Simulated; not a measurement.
# Charge state −1 of H_i (bond centre, by O) in ZnO (P6_3mc)

How does the lattice of ZnO (P6_3mc) respond to H_i (bond centre, by O) at charge −1, and which states lie at the filling edge? The model is a cell of 72 host atoms with 1 H put in.

Calculated with an electronic-structure code; plane-wave PAW DFT, r2SCAN; relaxation and single points of a defect supercell at fixed charge in a uniform background.

**1. The starting structure**

The cell holds 73 atoms: 36 Zn, 36 O and 1 H. Cell: a = 9.705 Å, b = 9.705 Å, c = 10.424 Å, α = 90.0°, β = 90.0°, γ = 120.0°. It derives from ZnO (space group P6_3mc). Nearest the centre at fractional (0.500, 0.333, 0.470): H73 at 0.00 Å, Zn30 at 0.99 Å, O35 at 0.99 Å, O32 at 2.47 Å, Zn33 at 2.47 Å, O27 at 2.49 Å, O3 at 2.49 Å, Zn62 at 2.49 Å. The cell carries charge −1.

Known beforehand: the electronic dielectric constant, (5.30, 5.30, 5.34), and the static one, (10.07, 10.07, 10.93), from a response run on this crystal (DFPT, PBEsol) at that run's own cell.

The cell's shortest repeat is 9.7 Å.

The total moment is held at 2 μB.

**2. Geometry, r2SCAN**

Random displacements of about 0.05 Å break the site symmetry at the start, so that the relaxation can reach a distorted minimum if there is one. Forces are taken at one point at (¼, ¼, ¼). The cell holds 1 electron more than the neutral one, with a uniform background that keeps it neutral on the whole. The moment is locked at 2 μB to get this spin state; other moments, where tried, are runs of their own.

Input file qm1_M2.relax/input.yaml:

```yaml
crystal:
  lattice:
    - [9.70468648, 0.0, 0.0]
    - [-4.85234324, 8.40450503, 0.0]
    - [0.0, 0.0, 10.424417]
  atoms:
    - { symbol: Zn, position: [0.22222222, 0.11111111, 0.25020876] }
    - { symbol: Zn, position: [0.11111111, 0.22222222, 0.00020876] }
    - { symbol: O, position: [0.22222222, 0.11111111, 0.43994624] }
    - { symbol: O, position: [0.11111111, 0.22222222, 0.18994624] }
    - { symbol: Zn, position: [0.22222222, 0.11111111, 0.75020876] }
    - { symbol: Zn, position: [0.11111111, 0.22222222, 0.50020876] }
    - { symbol: O, position: [0.22222222, 0.11111111, 0.93994624] }
    - { symbol: O, position: [0.11111111, 0.22222222, 0.68994624] }
    - { symbol: Zn, position: [0.22222222, 0.44444444, 0.25020876] }
    - { symbol: Zn, position: [0.11111111, 0.55555556, 0.00020876] }
    - { symbol: O, position: [0.22222222, 0.44444444, 0.43994624] }
    - { symbol: O, position: [0.11111111, 0.55555556, 0.18994624] }
    - { symbol: Zn, position: [0.22222222, 0.44444444, 0.75020876] }
    - { symbol: Zn, position: [0.11111111, 0.55555556, 0.50020876] }
    - { symbol: O, position: [0.22222222, 0.44444444, 0.93994624] }
    - { symbol: O, position: [0.11111111, 0.55555556, 0.68994624] }
    - { symbol: Zn, position: [0.22222222, 0.77777778, 0.25020876] }
    - { symbol: Zn, position: [0.11111111, 0.88888889, 0.00020876] }
    - { symbol: O, position: [0.22222222, 0.77777778, 0.43994624] }
    - { symbol: O, position: [0.11111111, 0.88888889, 0.18994624] }
    - { symbol: Zn, position: [0.22222222, 0.77777778, 0.75020876] }
    - { symbol: Zn, position: [0.11111111, 0.88888889, 0.50020876] }
    - { symbol: O, position: [0.22222222, 0.77777778, 0.93994624] }
    - { symbol: O, position: [0.11111111, 0.88888889, 0.68994624] }
    - { symbol: Zn, position: [0.55555556, 0.11111111, 0.25020876] }
    - { symbol: Zn, position: [0.44444444, 0.22222222, 0.00020876] }
    - { symbol: O, position: [0.55555556, 0.11111111, 0.43994624] }
    - { symbol: O, position: [0.44444444, 0.22222222, 0.18994624] }
    - { symbol: Zn, position: [0.55555556, 0.11111111, 0.75020876] }
    - { symbol: Zn, position: [0.44444444, 0.22222222, 0.50020876] }
    - { symbol: O, position: [0.55555556, 0.11111111, 0.93994624] }
    - { symbol: O, position: [0.44444444, 0.22222222, 0.68994624] }
    - { symbol: Zn, position: [0.55555556, 0.44444444, 0.25020876] }
    - { symbol: Zn, position: [0.44444444, 0.55555556, 0.00020876] }
    - { symbol: O, position: [0.55555556, 0.44444444, 0.43994624] }
    - { symbol: O, position: [0.44444444, 0.55555556, 0.18994624] }
    - { symbol: Zn, position: [0.55555556, 0.44444444, 0.75020876] }
    - { symbol: Zn, position: [0.44444444, 0.55555556, 0.50020876] }
    - { symbol: O, position: [0.55555556, 0.44444444, 0.93994624] }
    - { symbol: O, position: [0.44444444, 0.55555556, 0.68994624] }
    - { symbol: Zn, position: [0.55555556, 0.77777778, 0.25020876] }
    - { symbol: Zn, position: [0.44444444, 0.88888889, 0.00020876] }
    - { symbol: O, position: [0.55555556, 0.77777778, 0.43994624] }
    - { symbol: O, position: [0.44444444, 0.88888889, 0.18994624] }
    - { symbol: Zn, position: [0.55555556, 0.77777778, 0.75020876] }
    - { symbol: Zn, position: [0.44444444, 0.88888889, 0.50020876] }
    - { symbol: O, position: [0.55555556, 0.77777778, 0.93994624] }
    - { symbol: O, position: [0.44444444, 0.88888889, 0.68994624] }
    - { symbol: Zn, position: [0.88888889, 0.11111111, 0.25020876] }
    - { symbol: Zn, position: [0.77777778, 0.22222222, 0.00020876] }
    - { symbol: O, position: [0.88888889, 0.11111111, 0.43994624] }
    - { symbol: O, position: [0.77777778, 0.22222222, 0.18994624] }
    - { symbol: Zn, position: [0.88888889, 0.11111111, 0.75020876] }
    - { symbol: Zn, position: [0.77777778, 0.22222222, 0.50020876] }
    - { symbol: O, position: [0.88888889, 0.11111111, 0.93994624] }
    - { symbol: O, position: [0.77777778, 0.22222222, 0.68994624] }
    - { symbol: Zn, position: [0.88888889, 0.44444444, 0.25020876] }
    - { symbol: Zn, position: [0.77777778, 0.55555556, 0.00020876] }
    - { symbol: O, position: [0.88888889, 0.44444444, 0.43994624] }
    - { symbol: O, position: [0.77777778, 0.55555556, 0.18994624] }
    - { symbol: Zn, position: [0.88888889, 0.44444444, 0.75020876] }
    - { symbol: Zn, position: [0.77777778, 0.55555556, 0.50020876] }
    - { symbol: O, position: [0.88888889, 0.44444444, 0.93994624] }
    - { symbol: O, position: [0.77777778, 0.55555556, 0.68994624] }
    - { symbol: Zn, position: [0.88888889, 0.77777778, 0.25020876] }
    - { symbol: Zn, position: [0.77777778, 0.88888889, 0.00020876] }
    - { symbol: O, position: [0.88888889, 0.77777778, 0.43994624] }
    - { symbol: O, position: [0.77777778, 0.88888889, 0.18994624] }
    - { symbol: Zn, position: [0.88888889, 0.77777778, 0.75020876] }
    - { symbol: Zn, position: [0.77777778, 0.88888889, 0.50020876] }
    - { symbol: O, position: [0.88888889, 0.77777778, 0.93994624] }
    - { symbol: O, position: [0.77777778, 0.88888889, 0.68994624] }
    - { symbol: H, position: [0.5, 0.333333, 0.470078] }
  host:
    repeats: [3, 3, 2]
    atoms:
      - { symbol: Zn, position: [0.66666667, 0.33333333, 0.50041752] }
      - { symbol: Zn, position: [0.33333333, 0.66666667, 0.00041752] }
      - { symbol: O, position: [0.66666667, 0.33333333, 0.87989248] }
      - { symbol: O, position: [0.33333333, 0.66666667, 0.37989248] }
total_charge: -1
basis:
  ecutwfc: 500
  xc_grid: 2
hamiltonian:
  xc: r2scan
  pseudopotentials: { kind: paw, paw: { folder: soft_1 } }
kpoints:
  mp_grid: { grid: [1, 1, 1], shift: [0.25, 0.25, 0.25] }
magnetization:
  spin_polarized: true
  initial_magnetization: 2
  spin_locking: { lock_magnetization: hard }
scf:
  occupations: { method: fixed }
  max_iter: 60
output:
  forces: true
  charged_corrections:
    epsilon: [5.3, 5.3, 5.34]
    static_epsilon: [10.07, 10.07, 10.93]
    defect_position: [0.5, 0.333333, 0.470078]
relax:
  f_tol: 0.02
  max_steps: 80
  random_displacement: { amplitude: 0.05, seed: 8943 }
checkpoint:
  write: "../qm1_M2.relax.run"
  compress: false
  write_wavefunctions: true
  write_every: 100000
```

On the command line:

```bash
dft run input.yaml --threads 8 --pin off --max-ram 15073MiB --backend cpu --events-out ev --progress --plain --runs-dir out
```

Numbers of over 12 decimals in the logs are rounded to 6 here.

The program printed:

```text
[... repeated set-up lines and file paths are left out, and long positions are rounded to six places ...]
Warning: This run holds its total moment fixed (magnetization.spin_locking.lock_magnetization: hard) and mixes its density by anderson or broyden (scf.mixing.algorithm, typed or taken by auto). [...]
Engine: dft, aarch64-unknown-linux-gnu
Pseudopotentials: kind: paw
Pseudopotential: Zn, paw, valence charge 12, recommended cutoff 500 eV (meta_gga), soft_1/Zn.paw
Pseudopotential: O, paw, valence charge 6, recommended cutoff 500 eV (meta_gga), soft_1/O.paw
Pseudopotential: H, paw, valence charge 1, recommended cutoff 500 eV (meta_gga), soft_1/H.paw
Functional definition: r2SCAN
  parameter k0 = 0.174
  parameter k1 = 0.065
  parameter a1 = 4.9479
  exchange = r2scan_x(k0 = k0, k1 = k1, a1 = a1)
  correlation = r2scan_c
Crystal: 73 atoms, lattice volume = 850.248 Å³
Basis set: ecut = 500 eV, 21561 PW (Γ), exchange–correlation on 144×144×160 points (8 copies of the dense FFT grid, shifted against one another)
Bands: 399, of which v1, the nominal top of the filled ones, is band 325 counted from 1 (324 counted from 0)
Symmetry: 1 space group operations
k-points: 1
Non-local potential: Zn, projectors of the file, l = 0: 2, l = 1: 2, l = 2: 3, l = 3: 1
Non-local potential: O, projectors of the file, l = 0: 2, l = 1: 2, l = 2: 1
Non-local potential: H, projectors of the file, l = 0: 2, l = 1: 1
PAW form: soft (Blöchl's): semilocal exchange-correlation on the pseudo side does not see the compensation charge
PAW frozen core: Zn, regenerated for the run's functional (the file was generated under x = pbe(κ = 0.804, μ = 0.219515), c = pbe(β = 0.066725))
PAW frozen core: O, regenerated for the run's functional (the file was generated under x = pbe(κ = 0.804, μ = 0.219515), c = pbe(β = 0.066725))
PAW one-centre angular grid: Zn, 590 points (default); XC on 160 Gauss nodes
PAW one-centre angular grid: O, 302 points (default); XC on 160 Gauss nodes
PAW one-centre angular grid: H, 302 points (default); XC on 160 Gauss nodes
Initial density: superposition of atomic densities (chi_scale 0.1, normalization cell, long waves kept (reshape's long-wave potential 0.06 eV rms))
Starting moments: Σ|m| = 2 μB on 73 of 73 sites
Initial wavefunctions: pseudopotential atomic-orbital guess
Functional: x = r2scan, c = r2scan; τ floored in thin density (d = 2e-4 eV/Å³)
SCF iter   1: F=—  HF=-140230.046864 eV  |F-HF|=—  |Δ(HF+E_count)|=         —  Δρ=6.13e-2 (↑5.64e-2 ↓6.13e-2)  dr2=6.16e1  dr2_τ=4.22e-1  dr2_m=6.52e-2  M=2.000 μB ∫|m|=2.000 μB  β_m=1.20  ethr=3.10e-3  ⟨swp⟩=5.0  Hψ=3336  notcnv=0  defer=140
preconditioner: auto → Resta (q_TF=auto, 2.609 Å⁻¹)  ε∞=5.7  [insulator: Δε(μ)=0.208 eV  Ē_g=14.977 eV  n_scr=242 (ndim 8)  ℏωp=32.5 eV  f_vac=0.000  ε∞_Penn≈5.7]
spin=Collinear: Resta preconditioning applied to the charge; magnetization (m = ρ↑ − ρ↓) channel mixes plain (no charge-response kernel on spin).
SCF iter   2: F=—  HF=-140217.435950 eV  |F-HF|=—  |Δ(HF+E_count)|=    1.26e1  Δρ=3.14e-2 (↑3.14e-2 ↓3.09e-2)  dr2=1.96e1  dr2_τ=8.68e-2  dr2_m=2.17e-3  M=2.000 μB ∫|m|=2.048 μB  β_m=1.20  ethr=3.10e-3  ⟨swp⟩=2.0  Hψ=1455  notcnv=0  defer=140  κ⁻¹=1.0e0(r=1)
SCF iter   3: F=—  HF=-140215.560955 eV  |F-HF|=—  |Δ(HF+E_count)|=    1.87e0  Δρ=8.81e-3 (↑8.64e-3 ↓8.81e-3)  dr2=2.41e0  dr2_τ=1.50e-2  dr2_m=2.86e-3  M=2.000 μB ∫|m|=2.090 μB  β_m=1.20  ethr=3.02e-3  ⟨swp⟩=2.0  Hψ=1344  notcnv=0  defer=142  κ⁻¹=1.8e-2(r=2)
SCF iter   4: F=—  HF=-140215.145490 eV  |F-HF|=—  |Δ(HF+E_count)|=   4.15e-1  Δρ=4.23e-3 (↑4.18e-3 ↓4.23e-3)  dr2=4.72e-1  dr2_τ=6.14e-3  dr2_m=3.42e-3  M=2.000 μB ∫|m|=2.088 μB  β_m=1.20  ethr=3.71e-4  ⟨swp⟩=3.0  Hψ=1541  notcnv=0  defer=144  κ⁻¹=9.9e-3(r=3)
SCF iter   5: F=—  HF=-140215.411258 eV  |F-HF|=—  |Δ(HF+E_count)|=   2.66e-1  Δρ=3.70e-3 (↑3.70e-3 ↓3.63e-3)  dr2=1.87e-1  dr2_τ=1.28e-3  dr2_m=1.15e-4  M=2.000 μB ∫|m|=2.083 μB  β_m=1.20  ethr=7.26e-5  ⟨swp⟩=3.0  Hψ=1571  notcnv=0  defer=144  κ⁻¹=7.9e-4(r=4)
SCF iter   6: F=—  HF=-140215.496425 eV  |F-HF|=—  |Δ(HF+E_count)|=   8.52e-2  Δρ=9.29e-4 (↑8.62e-4 ↓9.29e-4)  dr2=2.14e-2  dr2_τ=2.62e-4  dr2_m=1.88e-4  M=2.000 μB ∫|m|=2.095 μB  β_m=1.20  ethr=2.88e-5  ⟨swp⟩=2.5  Hψ=1369  notcnv=0  defer=144  κ⁻¹=3.7e-4(r=5)
SCF iter   7: F=—  HF=-140215.482030 eV  |F-HF|=—  |Δ(HF+E_count)|=   1.44e-2  Δρ=5.11e-4 (↑5.11e-4 ↓4.82e-4)  dr2=4.88e-3  dr2_τ=4.17e-5  dr2_m=3.41e-5  M=2.000 μB ∫|m|=2.100 μB  β_m=1.20  ethr=3.29e-6  ⟨swp⟩=3.0  Hψ=1604  notcnv=0  defer=144  κ⁻¹=6.6e-5(r=6)
SCF iter   8: F=—  HF=-140215.483214 eV  |F-HF|=—  |Δ(HF+E_count)|=   1.18e-3  Δρ=3.61e-4 (↑3.61e-4 ↓3.24e-4)  dr2=1.08e-3  dr2_τ=1.12e-5  dr2_m=1.34e-5  M=2.000 μB ∫|m|=2.097 μB  β_m=1.20  ethr=7.51e-7  ⟨swp⟩=3.0  Hψ=1603  notcnv=0  defer=144  κ⁻¹=1.1e-5(r=7)
SCF iter   9: F=—  HF=-140215.489167 eV  |F-HF|=—  |Δ(HF+E_count)|=   5.95e-3  Δρ=2.76e-4 (↑2.49e-4 ↓2.76e-4)  dr2=8.39e-4  dr2_τ=4.18e-6  dr2_m=3.76e-6  M=2.000 μB ∫|m|=2.097 μB  β_m=1.20  ethr=1.66e-7  ⟨swp⟩=3.0  Hψ=1538  notcnv=0  defer=144  κ⁻¹=4.3e-6(r=8)
[...]
relax step   9: F+E_penalty+E_count = -140222.09607957 eV  Δ(F+E_penalty+E_count) = -1.208e-3 eV  max|allowed force component| = 1.085e-2 eV/Å  Δτ_max = 0.0099 Å  (8 SCF iters, accepted)
NSCF: frozen V_eff on 1 k-points
the band table was solved once a step of the walk had ended and its energy, with any forces and stress, was formed, with the checks that follow a solve (3019 applications of the Hamiltonian). They found nothing against the state; [...]
iter 1 solved again at ethr=8.97e-12 eV; its pass at ethr=3.10e-3 eV (dr2=5.83e-8 eV) is discarded
SCF iter   1: F=—  HF=-140222.096079 eV  |F-HF|=—  |Δ(HF+E_count)|=         —  Δρ=1.68e-6 (↑1.65e-6 ↓1.68e-6)  dr2=5.82e-8  dr2_τ=5.54e-10  dr2_m=4.51e-10  M=2.000 μB ∫|m|=2.097 μB  β_m=1.20  ethr=8.97e-12  ⟨swp⟩=1.0  Hψ=2214  notcnv=0
SCF iter   2: F=-140222.096080 eV  HF=-140222.096080 eV  |F-HF|=3.62e-8  |Δ(HF+E_count)|=   4.22e-8  Δρ=1.22e-6 (↑1.21e-6 ↓1.22e-6)  dr2=3.59e-8  dr2_τ=2.69e-10  dr2_m=1.30e-11  M=2.000 μB ∫|m|=2.097 μB  ethr=8.95e-12  ⟨swp⟩=3.0  Hψ=1783  notcnv=0
SCF 10 converged in 2 iterations: F = -140222.096080 eV  dr2 = 3.59e-8
NSCF: frozen V_eff on 1 k-points
the band table was solved once a step of the walk had ended and its energy, with any forces and stress, was formed, with the checks that follow a solve (2241 applications of the Hamiltonian). They found nothing against the state; [...]
SCF converged after 2 iterations
Stability not checked: this state was not tested for a lower state beside it, because the mixer in use, unlike msr1, does not test its closes by its own steps (another_mixer; see scf.mixing.algorithm and scf.lower_state_search)
Magnetization: 2.0000 μB (326.0000 up, 324.0000 down)
Absolute magnetization: 2.1308 μB (∫|ρ↑−ρ↓|, with the PAW one-centre terms)
Spin contamination: 0.0041 ħ² per cell (⟨S²⟩ above its minimum at these occupations)
Per-site moments (μB) at R_I (Å): [(0.00273134, 0.812042), (0.00210747, 0.810189), (0.056440, 0.807286), [... 70 left out ...]
Free energy (F): -140222.096080 eV
Harris-Foulkes:  -140222.096080 eV  (|F-HF|=3.62e-8)
Internal energy: -140222.096080 eV  (E = F + TS)
E sigma→0 (E₀):  -140222.096080 eV
Fermi energy:    9.658096 (↑ 9.829227, ↓ 6.744252) eV
--- Per-component energies (eV) ---
  E_band       = 864.960197
  E_kinetic    = 11381.724981
  E_local      = -80185.373097  (includes V_loc(G=0)·N_el)
  E_nonlocal   = 31816.417191
  E_hartree    = 30256.877490
  E_xc         = -5067.687707
  E_vxc        = -5518.886013  (∫ρ·V_xc dr)
  E_paw        = -75007.596555  (= ΣΔE_a)
  E_vpaw       = -17467.874350  (= ΣTr[D̂ρ^β])
  E_aug_tail   = 0.011569  (compensation charges beyond the density's cutoff)
  E_vtau       = 325.186857  (kinetic-family band-sum trace: ∫τ·v_τ [+ j·A + Jᵃ·Aᵃ] dr)
  E_ewald      = -53408.745862
  E_core_change = -7.724088  (= ΣΔE_core)
  E_smearing   = -0.000000  (= −TS)
  E_closure    = 0.000000  (closes the sum)
  E_deformation_potential = -14.165285  (in the stress; not in F)
  Σ components = -140222.096080   (vs F -140222.096080, Δ=0.00e0)
--- Forces (eV/Å), atoms counted from 1 ---
  atom   1  Zn     0.00129284     0.00095092    -0.00116831
  atom   2  Zn     0.00020399    -0.00202968     0.00119921
  atom   3  O      0.00054574    -0.00146355     0.00046434
  [... 23 atoms left out ...]
  atom  27  O     -0.00374052    -0.00205638    -0.00059656
  [... 2 atoms left out ...]
  atom  30  Zn    -0.00052283     0.00125015     0.00138650
  [... 1 atom left out ...]
  atom  32  O     -0.00093512    -0.00584092     0.00455508
  atom  33  Zn     0.00066093    -0.00293043     0.00039241
  [... 1 atom left out ...]
  atom  35  O      0.00332054     0.00924363    -0.01023044
  [... 1 atom left out ...]
  atom  37  Zn     0.00013430     0.00265532    -0.00037724
  atom  38  Zn    -0.00652341    -0.00235660     0.00066368
  [... 23 atoms left out ...]
  atom  62  Zn     0.00428661    -0.00319805    -0.00019227
  [... 10 atoms left out ...]
  atom  73  H      0.00110530    -0.01082570     0.00111844
  max |Σ_I F_I| component: 2.35e-3 eV/Å
--- Charged-cell corrections in eV (Makov–Payne, q = -1.000 e, ε = [10.070, 10.070, 10.930]) ---
  F (periodic)     = -140222.096080  (uncorrected; the corrections below are reported, never added to it)
  E_corr1          = +0.209311  (monopole, q²α_M/2ε̄L, of the cell on which ε is isotropic)
  F Makov-Payne    = -140221.886768  (F + E_corr1; no measured alignment; for a localised charge, not one spread in a band: unchecked)
  no potential alignment in this run, which stands beside a crystal: run the host's input off dft write-host-input, and read the two finished runs by dft place-levels (neither reads a slab, a wire or a sheet, whose cell leaves a vacuum)
--- Band table (eV) ---
  k-point 0 ↑: bands = ["-13.6602", "-12.1055", "-11.9947", "-11.9728", [... 391 left out ...] "17.8048", "17.8531", "17.9434", "18.0676"]
  k-point 0 ↓: bands = ["-13.3647", "-12.0623", "-11.9528", "-11.9245", [... 391 left out ...] "17.8577", "17.9008", "18.0208", "18.1212"]
--- Relaxed structure (9 steps of the walk, 9 accepted, 0 SCFs on fresh bases) ---
  F+E_penalty+E_count = -140222.09607957 eV   max|allowed force component| = 1.085e-2 eV/Å
  atoms:
    - { symbol: Zn, position: [0.224737, 0.112385, 0.250702] }
    - { symbol: Zn, position: [0.109357, 0.221507, 0.002503] }
    - { symbol: O, position: [0.217092, 0.104915, 0.440041] }
    [... 23 atoms left out ...]
    - { symbol: O, position: [0.554142, 0.103276, 0.440259] }
    [... 2 atoms left out ...]
    - { symbol: Zn, position: [0.427226, 0.187080, 0.518178] }
    [... 1 atom left out ...]
    - { symbol: O, position: [0.437196, 0.208079, 0.705591] }
    - { symbol: Zn, position: [0.559196, 0.451913, 0.228985] }
    [... 1 atom left out ...]
    - { symbol: O, position: [0.585911, 0.505592, 0.416911] }
    [... 1 atom left out ...]
    - { symbol: Zn, position: [0.551910, 0.436780, 0.746244] }
    - { symbol: Zn, position: [0.440360, 0.567585, 0.502811] }
    [... 23 atoms left out ...]
    - { symbol: Zn, position: [0.794413, 0.568203, 0.502596] }
    [... 10 atoms left out ...]
    - { symbol: H, position: [0.531369, 0.393389, 0.451491] }
```

Run time: 7.2 min. Hardware: 8 threads of Arm Neoverse V1, shared host; peak memory 5.2 GiB; 56 min of CPU time.

Relaxation path:

```csv
step,energy less that of the first step (eV),largest force component (eV/Å)
1,0.0000,22.5605
2,-3.6154,10.7946
3,-5.5779,4.7585
4,-6.3080,2.0705
5,-6.5450,0.9870
6,-6.5677,1.2849
7,-6.5974,0.2853
8,-6.6044,0.0450
9,-6.6056,0.0109
```

The atoms that moved most (Å, from the sites as typed, ahead of the random displacement, the mean shift of all atoms taken out):

```csv
atom,dx,dy,dz,length
O35,-0.002,0.510,-0.235,0.561
H73,0.013,0.500,-0.188,0.535
Zn30,0.004,-0.300,0.193,0.356
Zn33,-0.001,0.058,-0.216,0.224
O32,-0.001,-0.123,0.168,0.209
Zn62,0.100,0.102,0.030,0.146
Zn38,-0.098,0.097,0.032,0.141
Zn5,-0.059,-0.067,0.067,0.111
```

The largest force component ends at 0.0109 eV/Å, within the tolerance of 0.02 eV/Å. The energy fell by 6.61 eV, counted from the randomly displaced start.

Neighbours of H73 at the end:

```csv
atom,distance (Å)
O35,1.010
Zn30,1.868
Zn62,2.313
Zn38,2.327
Zn33,2.371
O27,2.935
O3,2.935
O32,3.073
O28,3.085
Zn37,3.094
```

(Part 1 of 2 ends here.)

[Logs are printed without paths, hosts, clocks, repeated set-up lines and the standing remarks that a program may print on its own settings, such as how far it seeks lower states.]

[Hosts, paths, dates, database ids (printed as entryN), source tags and the programs' standing remarks are cut or masked in the printed files.]

[A defect's name tells the site on which it was built; relaxed atoms can leave that site.]

[For some hosts the program warned that the k-mesh of the response run may be too coarse for force constants and the static dielectric constant; such warnings are not shown here.]
